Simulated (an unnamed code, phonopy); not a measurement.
# Eu: free energy at 300 K against volume, fitted and tested on a withheld row

The database entry behind the starting cell differs from later determinations by our own check (about 0.5 % long), so it need not match the best structure at ambient conditions.

System: Eu, 1 Eu in the cell, space group Im-3m. From the study “Eu (Im-3m): thermal expansion from first principles”.

Method: DFT PBE, scalar-relativistic, plane waves, PAW (unnamed code). Settings shared by all rows: Gaussian occupations. The q-mesh is coarse, and the expansion can converge slowly with it. C_P at room temperature is 106 % of the classical 3R an atom; C_V is 104 %, and the rest is expansion work. In this metal the study includes the electrons' free energy, which adds a term that grows with temperature, so the heat capacities need not level off at 3R.

Computed values, one withheld:

```
volume (Å³/atom)  free energy at 300 K (meV/atom)
          42.225                             4.08
          42.862                             3.51
            43.3                             3.55
          44.402                                ?
          45.532                             8.55
          46.691                            13.93
          47.879                            21.18
```

**Question.** What free energy at 300 K should the row at volume = 44.402 Å³/atom hold? Fit a suitable law to the other rows.

**Law.** Energy against volume follows the Birch–Murnaghan form, which is a polynomial in the Eulerian strain: third order, a cubic in t = (V/44.402)^(−2/3) − 1. In symbols, E = c0 + c1 t + c2 t² + c3 t³, with free energy at 300 K in meV/atom.

**Fit.** Least squares on 6 rows gives c0 = 5.0599, c1 = -149.631, c2 = 3589.84 and c3 = -1331.36.

```
volume (Å³/atom)          t  computed     fit  computed − fit
          42.225   0.034083      4.08   4.077           0.003
          42.862   0.023812      3.51   3.514          -0.004
            43.3   0.016896      3.55   3.550           0.000
          45.532  -0.016614      8.55   8.543           0.007
          46.691  -0.032956     13.93  13.938          -0.008
          47.879  -0.049019     21.18  21.178           0.002
```

The slope vanishes at t = 0.02109, so the minimum lies at V = 44.402 × (1 + t)^(−3/2) = 43.03 Å³/atom. There B = V d²E/dV² = (4/9)(1 + t)² (d²E/dt²) / V = 12.1 GPa.

**Prediction.** At volume = 44.402 Å³/atom, t = 0, so the law predicts 5.060 meV/atom. The computed value is 5.07 meV/atom, 0.010 above the prediction. The row lies between fitted rows, so this is an interpolation. The miss is 2.1 times the rms residual of the fit, 0.005.

Measured cost of this study's runs, whether or not they are used above (unnamed code, PBE, spin-polarised, Eu, 1 atom), all on 4 threads of Arm Neoverse V2, shared host:

| run | k-mesh | cutoff | q-mesh | runs | wall time |
| --- | --- | --- | --- | --- | --- |
| SCF | 6×6×6 | 420 eV | – | 1 | 1.4 s |
| cell relaxation | 14×14×14 | 420 eV | – | 2 | 5.5 to 17 s each |
| cell relaxation | 16×16×16 | 420 eV | – | 1 | 9.4 s |
| DFPT phonons and thermal expansion | 16×16×16 | 487.2 eV | 2×2×2 | 1 | 16 min |

[Logs are printed without paths, hosts, clocks, repeated set-up lines and the standing remarks that a program may print on its own settings, such as how far it seeks lower states.]

[Hosts, paths, dates, database ids (printed as entryN), source tags and the programs' standing remarks are cut or masked in the printed files.]

[A step with changed settings may run another functional than the one named; its input shows which.]
